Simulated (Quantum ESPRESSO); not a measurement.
# BN under uniaxial strain along [110], part 2 of 3

How do the gap, the valleys and the masses of BN change under stress along [110]? The cell was relaxed beforehand at this level; its volume lies 1.5 % under that of the starting entry.

Quantum ESPRESSO 7.5; DFT PBEsol, scalar-relativistic, plane waves, GBRV ultrasoft pseudopotentials.

So far, gap (eV): step 4 (band edges, strain +0 %) 4.29; step 6 (strain -0.005) 4.25; step 8 (strain 0.005) 4.22.

## 9. Cell, strain -1 %

relax.in

```
&CONTROL
  calculation   = 'relax'
  prefix        = 'x'
  outdir        = './tmp'
  pseudo_dir    = './pseudo'
  tprnfor       = .true.
  tstress       = .true.
  forc_conv_thr = 1.5d-04
  etot_conv_thr = 1.0d-06
  nstep         = 40
/
&SYSTEM
  ibrav       = 0
  nat         = 2
  ntyp        = 2
  ecutwfc     = 45.0
  ecutrho     = 270.0
  occupations = 'smearing'
  smearing    = 'gaussian'
  degauss     = 0.001
/
&ELECTRONS
  conv_thr         = 1.0d-10
  mixing_beta      = 0.7
  electron_maxstep = 100
/
&IONS
/
ATOMIC_SPECIES
 B      10.8100  B.upf
 N      14.0070  N.upf
CELL_PARAMETERS angstrom
    -0.008913308    1.794557112    1.807941611
     1.794557112   -0.008913308    1.807941611
     1.785643804    1.785643804    0.000000000
ATOMIC_POSITIONS crystal
 B      0.000000000   0.000000000   0.000000000
 N      0.250000000   0.250000000   0.250000000
K_POINTS automatic
 8 8 8 0 0 0
```

Launch:

```console
$ OMP_NUM_THREADS=1 mpirun -n 3 pw.x -nk 3 -in relax.in > relax.out
```

What it wrote:

```text
[banner, memory and clock lines left out]
Program PWSCF v.7.5

     Message from routine setup:
     using ibrav=0 with symmetry is DISCOURAGED, use correct ibrav instead

     G-vector sticks info

     bravais-lattice index     =            0
     lattice parameter (alat)  =       4.8139  a.u.
     unit-cell volume          =      78.5805 (a.u.)^3
     number of atoms/cell      =            2
     number of atomic types    =            2
[...]
bfgs converged in   3 scf cycles and   2 bfgs steps
     (criteria: energy <  1.0E-06 Ry, force <  1.5E-04 Ry/Bohr)

     End of BFGS Geometry Optimization

     Final energy             =     -26.6478433292 Ry

     File ./tmp/x.bfgs deleted, as requested
Begin final coordinates

ATOMIC_POSITIONS (crystal)
B               -0.0001541891       -0.0001541891        0.0001541891
N                0.2501541891        0.2501541891        0.2498458109
End final coordinates

     XML data file, charge density, pseudopotentials, collected wavefunctions
[key lines of the parts left out:]
!    total energy              =     -26.64784333 Ry
the Fermi energy is    15.0956 ev
convergence has been achieved in   4 iterations
```

Wall time 7.4 s (3 MPI ranks of Intel Xeon at 2.80GHz (Skylake/Cascade Lake), shared host); peak memory 0.21 GiB.

Hardly anything moved in the relaxation; the energy changed by under 0.2 meV an atom.

With a free strain of -0.01 % and +0.24 %, built into this cell, the stress on the free axes is gone.

## 10. Band edges, strain -1 %

bands.in

```
&CONTROL
  verbosity = 'high'
  calculation   = 'bands'
  prefix        = 'x'
  outdir        = './tmp'
  pseudo_dir    = './pseudo'
/
&SYSTEM
  nbnd = 12
  ibrav       = 0
  nat         = 2
  ntyp        = 2
  ecutwfc     = 45.0
  ecutrho     = 270.0
  occupations = 'smearing'
  smearing    = 'gaussian'
  degauss     = 0.001
/
&ELECTRONS
  diago_full_acc = .true.
  diago_thr_init = 1.0d-9
  conv_thr         = 1.0d-10
  mixing_beta      = 0.7
  electron_maxstep = 100
/
ATOMIC_SPECIES
 B      10.8100  B.upf
 N      14.0070  N.upf
CELL_PARAMETERS angstrom
    -0.008913308    1.794557112    1.807941611
     1.794557112   -0.008913308    1.807941611
     1.785643804    1.785643804    0.000000000
ATOMIC_POSITIONS crystal
 B     -0.000154189  -0.000154189   0.000154189
 N      0.250154189   0.250154189   0.249845811
K_POINTS crystal
 318
   0.000000000  0.500000000  0.500000000 1
  -0.000056744  0.511424505  0.511367762 1
   0.011424506  0.499943256  0.511367762 1
   0.011509714  0.511509714  0.500000000 1
   0.008038221  0.508038221  0.516076443 1
  -0.008118469  0.508118469  0.500000000 1
   0.008098473  0.516216942  0.508038221 1
  -0.008178721  0.499939749  0.508038221 1
      [... 310 more points cut here ...]
```

Launch:

```console
$ OMP_NUM_THREADS=1 mpirun -n 3 pw.x -nk 3 -in bands.in > bands.out
```

What it wrote:

```text
[banner, memory and clock lines left out]
Program PWSCF v.7.5

     Atomic positions and unit cell read from directory:
     ./tmp/x.save/

     Message from routine setup:
     using ibrav=0 with symmetry is DISCOURAGED, use correct ibrav instead

     G-vector sticks info

     bravais-lattice index     =            0
     lattice parameter (alat)  =       4.8139  a.u.
     unit-cell volume          =      78.5805 (a.u.)^3
     number of atoms/cell      =            2
     number of atomic types    =            2
     number of electrons       =         8.00
[...]
32.2923  38.8308  44.9348  45.1403

          k = 0.7098 0.0197-0.0000 (   394 PWs)   bands (ev):

    -3.2849   2.3367   6.3011   6.3055  15.6344  20.4841  29.4151  29.5174
    32.2923  38.8154  44.9100  45.0811

          k = 0.7098 0.0035 0.0162 (   392 PWs)   bands (ev):

    -3.2849   2.3366   6.3031   6.3038  15.6343  20.4840  29.4034  29.5269
    32.2922  38.8158  44.8762  45.1197

     [... levels at further points cut ...]
          k = 0.0382 0.0007-0.0187 (   408 PWs)   bands (ev):

    -9.0226  11.1960  11.2880  11.3479  20.0762  20.2757  20.3616  22.0038
    36.0659  37.9304  38.6691  39.8506

     XML data file, pseudopotentials, collected wavefunctions
```

It took 8.5 s on 3 MPI ranks; peak memory 0.21 GiB; 25 s of CPU time.

Principal masses from central differences at 0.008 and 0.03 1/Å; none where several bands meet, where no mass tensor could be fitted or where the gap at the point is too small for a parabola; 0.04 and 0.08 1/Å away from Γ, extrapolated to zero step, since the plane-wave count jumps with k; further search points (duplicates, points on the flank of a listed extremum, points without a mass tensor) are left out. Band extrema:

| band | point | k1 | k2 | k3 | valleys in the zone | degeneracy | E - E_VBM (eV) | direct gap there (eV) | m1 (m_e) | m2 (m_e) | m3 (m_e) | DOS mass of one valley (m_e) | conductivity mass (m_e) | non-parabolicity (1/eV) |
| --- | --- | --- | --- | --- | --- | --- | --- | --- | --- | --- | --- | --- | --- | --- |
| conduction | (0,0.5,0.5) | 0 | 0.5 | 0.5 | 2 | 1 | 4.198 | 9.3 | 0.293 | 0.295 | 0.877 | 0.423 | 0.378 | - |
| conduction | (0.5,0.5,0) | 0.5 | 0.5 | 0 | 1 | 1 | 4.323 | 9.223 | 0.28 | 0.308 | 0.892 | 0.425 | 0.377 | - |
| valence | Γ | 0 | 0 | 0 | 1 | 1 | 0 | 8.633 | 0.26 | 0.538 | 4.22 | 0.84 | 0.506 | - |

The gap is 4.198 eV, -93 meV against the first member of the series.

## 11. Cell, strain +1 %

Changes to relax.in since step 9:

```diff
@@ -32,5 +32,5 @@
 CELL_PARAMETERS angstrom
-    -0.008913308    1.794557112    1.807941611
-     1.794557112   -0.008913308    1.807941611
-     1.785643804    1.785643804    0.000000000
+     0.008904736    1.812812680    1.799546164
+     1.812812680    0.008904736    1.799546164
+     1.821717416    1.821717416    0.000000000
 ATOMIC_POSITIONS crystal
```

Launch:

```console
$ OMP_NUM_THREADS=1 mpirun -n 3 pw.x -nk 3 -in relax.in > relax.out
```

What it wrote:

```text
[banner, memory and clock lines left out]
Program PWSCF v.7.5

     Message from routine setup:
     using ibrav=0 with symmetry is DISCOURAGED, use correct ibrav instead

     G-vector sticks info

     bravais-lattice index     =            0
     lattice parameter (alat)  =       4.8270  a.u.
     unit-cell volume          =      79.8151 (a.u.)^3
     number of atoms/cell      =            2
     number of atomic types    =            2
[...]
bfgs converged in   2 scf cycles and   1 bfgs steps
     (criteria: energy <  1.0E-06 Ry, force <  1.5E-04 Ry/Bohr)

     End of BFGS Geometry Optimization

     Final energy             =     -26.6478660541 Ry

     File ./tmp/x.bfgs deleted, as requested
Begin final coordinates

ATOMIC_POSITIONS (crystal)
B                0.0001186409        0.0001186409       -0.0001186409
N                0.2498813591        0.2498813591        0.2501186409
End final coordinates

     XML data file, charge density, pseudopotentials, collected wavefunctions
[key lines of the parts left out:]
!    total energy              =     -26.64786605 Ry
the Fermi energy is    14.7578 ev
convergence has been achieved in   4 iterations
```

The job ended after 5.8 s (3 MPI ranks; peak memory 0.21 GiB; 17 s of CPU time).

With a free strain of +0.01 % and -0.23 %, built into this cell, the stress on the free axes is gone.

## 12. Band edges, strain +1 %

bands.in

```
&CONTROL
  verbosity = 'high'
  calculation   = 'bands'
  prefix        = 'x'
  outdir        = './tmp'
  pseudo_dir    = './pseudo'
/
&SYSTEM
  nbnd = 12
  ibrav       = 0
  nat         = 2
  ntyp        = 2
  ecutwfc     = 45.0
  ecutrho     = 270.0
  occupations = 'smearing'
  smearing    = 'gaussian'
  degauss     = 0.001
/
&ELECTRONS
  diago_full_acc = .true.
  diago_thr_init = 1.0d-9
  conv_thr         = 1.0d-10
  mixing_beta      = 0.7
  electron_maxstep = 100
/
ATOMIC_SPECIES
 B      10.8100  B.upf
 N      14.0070  N.upf
CELL_PARAMETERS angstrom
     0.008904736    1.812812680    1.799546164
     1.812812680    0.008904736    1.799546164
     1.821717416    1.821717416    0.000000000
ATOMIC_POSITIONS crystal
 B      0.000118641   0.000118641  -0.000118641
 N      0.249881359   0.249881359   0.250118641
K_POINTS crystal
 318
   0.000000000  0.500000000  0.500000000 1
   0.000056689  0.511540724  0.511597413 1
   0.011540724  0.500056689  0.511597413 1
   0.011456267  0.511456267  0.500000000 1
   0.008200610  0.508200610  0.516401219 1
  -0.008120439  0.508120439  0.500000000 1
   0.008140889  0.516261328  0.508200610 1
  -0.008060718  0.500059720  0.508200610 1
      [... 310 more points cut here ...]
```

Launch:

```console
$ OMP_NUM_THREADS=1 mpirun -n 3 pw.x -nk 3 -in bands.in > bands.out
```

What it wrote:

```text
[banner, memory and clock lines left out]
Program PWSCF v.7.5

     Atomic positions and unit cell read from directory:
     ./tmp/x.save/

     Message from routine setup:
     using ibrav=0 with symmetry is DISCOURAGED, use correct ibrav instead

     G-vector sticks info

     bravais-lattice index     =            0
     lattice parameter (alat)  =       4.8270  a.u.
     unit-cell volume          =      79.8151 (a.u.)^3
     number of atoms/cell      =            2
     number of atomic types    =            2
     number of electrons       =         8.00
[...]
31.6705  38.2158  44.4818  44.6801

          k = 0.7045 0.0128 0.0000 (   408 PWs)   bands (ev):

    -3.5113   2.1155   6.1961   6.1973  15.4525  20.2623  28.8940  29.0315
    31.6707  38.2013  44.4217  44.6607

          k = 0.7045-0.0035 0.0163 (   406 PWs)   bands (ev):

    -3.5113   2.1155   6.1941   6.1991  15.4526  20.2625  28.9087  29.0190
    31.6708  38.2008  44.4594  44.6187

     [... levels at further points cut ...]
          k = 0.0387 0.0011-0.0188 (   411 PWs)   bands (ev):

    -9.0948  10.9529  11.0167  11.1033  19.7817  19.8931  20.0649  21.5051
    35.5235  37.3207  38.4906  39.1370

     XML data file, pseudopotentials, collected wavefunctions
```

Run time: 7.4 s. Hardware: 3 MPI ranks; peak memory 0.21 GiB; 22 s of CPU time.

Principal masses from central differences at 0.008 and 0.03 1/Å; none where several bands meet, where no mass tensor could be fitted or where the gap at the point is too small for a parabola; 0.04 and 0.08 1/Å away from Γ, extrapolated to zero step, since the plane-wave count jumps with k; further search points (duplicates, points on the flank of a listed extremum, points without a mass tensor) are left out. Band extrema:

| band | point | k1 | k2 | k3 | valleys in the zone | degeneracy | E - E_VBM (eV) | direct gap there (eV) | m1 (m_e) | m2 (m_e) | m3 (m_e) | DOS mass of one valley (m_e) | conductivity mass (m_e) | non-parabolicity (1/eV) |
| --- | --- | --- | --- | --- | --- | --- | --- | --- | --- | --- | --- | --- | --- | --- |
| conduction | (0,0.5,0.5) | 0 | 0.5 | 0.5 | 2 | 1 | 4.279 | 9.225 | 0.293 | 0.295 | 0.896 | 0.426 | 0.379 | - |
| conduction | (0.5,0.5,0) | 0.5 | 0.5 | 0 | 1 | 1 | 4.146 | 9.098 | 0.282 | 0.31 | 0.879 | 0.425 | 0.379 | - |
| valence | Γ | 0 | 0 | 0 | 1 | 1 | 0 | 8.609 | 0.499 | 0.513 | 0.552 | 0.521 | 0.52 | - |

The gap is 4.146 eV, -145 meV against the first member of the series.

## 13. Cell, strain -1.5 %

Changes to relax.in since step 11:

```diff
@@ -32,5 +32,5 @@
 CELL_PARAMETERS angstrom
-     0.008904736    1.812812680    1.799546164
-     1.812812680    0.008904736    1.799546164
-     1.821717416    1.821717416    0.000000000
+    -0.013356761    1.789982162    1.810054462
+     1.789982162   -0.013356761    1.810054462
+     1.776625401    1.776625401    0.000000000
 ATOMIC_POSITIONS crystal
```

Launch:

```console
$ OMP_NUM_THREADS=1 mpirun -n 3 pw.x -nk 3 -in relax.in > relax.out
```

What it wrote:

```text
[banner, memory and clock lines left out]
Program PWSCF v.7.5

     Message from routine setup:
     using ibrav=0 with symmetry is DISCOURAGED, use correct ibrav instead

     G-vector sticks info

     bravais-lattice index     =            0
     lattice parameter (alat)  =       4.8106  a.u.
     unit-cell volume          =      78.2693 (a.u.)^3
     number of atoms/cell      =            2
     number of atomic types    =            2
[...]
bfgs converged in   3 scf cycles and   2 bfgs steps
     (criteria: energy <  1.0E-06 Ry, force <  1.5E-04 Ry/Bohr)

     End of BFGS Geometry Optimization

     Final energy             =     -26.6475239580 Ry

     File ./tmp/x.bfgs deleted, as requested
Begin final coordinates

ATOMIC_POSITIONS (crystal)
B               -0.0002440305       -0.0002440305        0.0002440305
N                0.2502440305        0.2502440305        0.2497559695
End final coordinates

     XML data file, charge density, pseudopotentials, collected wavefunctions
[key lines of the parts left out:]
!    total energy              =     -26.64752396 Ry
the Fermi energy is    15.1914 ev
convergence has been achieved in   4 iterations
```

Run time: 8.3 s. Hardware: 3 MPI ranks; peak memory 0.21 GiB.

With a free strain of -0.02 % and +0.35 %, built into this cell, the stress on the free axes is gone.

## 14. Band edges, strain -1.5 %

bands.in

```
&CONTROL
  verbosity = 'high'
  calculation   = 'bands'
  prefix        = 'x'
  outdir        = './tmp'
  pseudo_dir    = './pseudo'
/
&SYSTEM
  nbnd = 12
  ibrav       = 0
  nat         = 2
  ntyp        = 2
  ecutwfc     = 45.0
  ecutrho     = 270.0
  occupations = 'smearing'
  smearing    = 'gaussian'
  degauss     = 0.001
/
&ELECTRONS
  diago_full_acc = .true.
  diago_thr_init = 1.0d-9
  conv_thr         = 1.0d-10
  mixing_beta      = 0.7
  electron_maxstep = 100
/
ATOMIC_SPECIES
 B      10.8100  B.upf
 N      14.0070  N.upf
CELL_PARAMETERS angstrom
    -0.013356761    1.789982162    1.810054462
     1.789982162   -0.013356761    1.810054462
     1.776625401    1.776625401    0.000000000
ATOMIC_POSITIONS crystal
 B     -0.000244030  -0.000244030   0.000244030
 N      0.250244030   0.250244030   0.249755970
K_POINTS crystal
 318
   0.000000000  0.500000000  0.500000000 1
  -0.000085032  0.511395380  0.511310349 1
   0.011395381  0.499914968  0.511310349 1
   0.011523165  0.511523165  0.500000000 1
   0.007997624  0.507997624  0.515995248 1
  -0.008117877  0.508117877  0.500000000 1
   0.008087981  0.516205859  0.507997624 1
  -0.008208234  0.499909643  0.507997624 1
      [... 310 more points cut here ...]
```

Launch:

```console
$ OMP_NUM_THREADS=1 mpirun -n 3 pw.x -nk 3 -in bands.in > bands.out
```

What it wrote:

```text
[banner, memory and clock lines left out]
Program PWSCF v.7.5

     Atomic positions and unit cell read from directory:
     ./tmp/x.save/

     Message from routine setup:
     using ibrav=0 with symmetry is DISCOURAGED, use correct ibrav instead

     G-vector sticks info

     bravais-lattice index     =            0
     lattice parameter (alat)  =       4.8106  a.u.
     unit-cell volume          =      78.2693 (a.u.)^3
     number of atoms/cell      =            2
     number of atomic types    =            2
     number of electrons       =         8.00
[...]
32.4645  38.9809  44.9976  45.3068

          k = 0.7111 0.0215 0.0000 (   392 PWs)   bands (ev):

    -3.2259   2.3934   6.3295   6.3346  15.6817  20.5422  29.5061  29.6606
    32.4644  38.9653  44.9716  45.2482

          k = 0.7111 0.0053 0.0162 (   392 PWs)   bands (ev):

    -3.2259   2.3933   6.3323   6.3323  15.6815  20.5420  29.4945  29.6688
    32.4643  38.9658  44.9399  45.2870

     [... levels at further points cut ...]
          k = 0.0380 0.0005-0.0187 (   405 PWs)   bands (ev):

    -9.0042  11.2402  11.3471  11.4404  20.0936  20.3471  20.4984  22.1599
    36.2046  38.0465  38.7485  39.9933

     XML data file, pseudopotentials, collected wavefunctions
```

The job ended after 11 s (3 MPI ranks; peak memory 0.21 GiB).

Principal masses from central differences at 0.008 and 0.03 1/Å; none where several bands meet, where no mass tensor could be fitted or where the gap at the point is too small for a parabola; 0.04 and 0.08 1/Å away from Γ, extrapolated to zero step, since the plane-wave count jumps with k; further search points (duplicates, points on the flank of a listed extremum, points without a mass tensor) are left out. Band extrema:

| band | point | k1 | k2 | k3 | valleys in the zone | degeneracy | E - E_VBM (eV) | direct gap there (eV) | m1 (m_e) | m2 (m_e) | m3 (m_e) | DOS mass of one valley (m_e) | conductivity mass (m_e) | non-parabolicity (1/eV) |
| --- | --- | --- | --- | --- | --- | --- | --- | --- | --- | --- | --- | --- | --- | --- |
| conduction | (0,0.5,0.5) | 0 | 0.5 | 0.5 | 2 | 1 | 4.149 | 9.318 | 0.293 | 0.295 | 0.873 | 0.422 | 0.377 | - |
| conduction | (0.5,0.5,0) | 0.5 | 0.5 | 0 | 1 | 1 | 4.331 | 9.196 | 0.273 | 0.315 | 0.898 | 0.426 | 0.377 | - |
| valence | Γ | 0 | 0 | 0 | 1 | 1 | 0 | 8.547 | 0.276 | 0.535 | 4.08 | 0.844 | 0.523 | - |

The gap is 4.149 eV, -143 meV against the first member of the series.

## 15. Cell, strain +1.5 %

Changes to relax.in since step 13:

```diff
@@ -32,5 +32,5 @@
 CELL_PARAMETERS angstrom
-    -0.013356761    1.789982162    1.810054462
-     1.789982162   -0.013356761    1.810054462
-     1.776625401    1.776625401    0.000000000
+     0.013369540    1.817366279    1.797458643
+     1.817366279    0.013369540    1.797458643
+     1.830735819    1.830735819    0.000000000
 ATOMIC_POSITIONS crystal
```

Launch:

```console
$ OMP_NUM_THREADS=1 mpirun -n 3 pw.x -nk 3 -in relax.in > relax.out
```

What it wrote:

```text
[banner, memory and clock lines left out]
Program PWSCF v.7.5

     Message from routine setup:
     using ibrav=0 with symmetry is DISCOURAGED, use correct ibrav instead

     G-vector sticks info

     bravais-lattice index     =            0
     lattice parameter (alat)  =       4.8304  a.u.
     unit-cell volume          =      80.1211 (a.u.)^3
     number of atoms/cell      =            2
     number of atomic types    =            2
[...]
bfgs converged in   3 scf cycles and   2 bfgs steps
     (criteria: energy <  1.0E-06 Ry, force <  1.5E-04 Ry/Bohr)

     End of BFGS Geometry Optimization

     Final energy             =     -26.6475778698 Ry

     File ./tmp/x.bfgs deleted, as requested
Begin final coordinates

ATOMIC_POSITIONS (crystal)
B                0.0001650214        0.0001650214       -0.0001650214
N                0.2498349786        0.2498349786        0.2501650214
End final coordinates

     XML data file, charge density, pseudopotentials, collected wavefunctions
[key lines of the parts left out:]
!    total energy              =     -26.64757787 Ry
the Fermi energy is    14.6876 ev
convergence has been achieved in   3 iterations
```

Elapsed: 7.7 s, on 3 MPI ranks; peak memory 0.21 GiB; 22 s of CPU time.

With a free strain of +0.02 % and -0.34 %, built into this cell, the stress on the free axes is gone.

(Part 2 of 3 ends here.)

[Launcher and loader lines and one remark on files are left out of these logs.]

[Logs are printed without paths, hosts, clocks, repeated set-up lines and the standing remarks that a program may print on its own settings, such as how far it seeks lower states.]

[Hosts, paths, dates, database ids (printed as entryN), source tags and the programs' standing remarks are cut or masked in the printed files.]
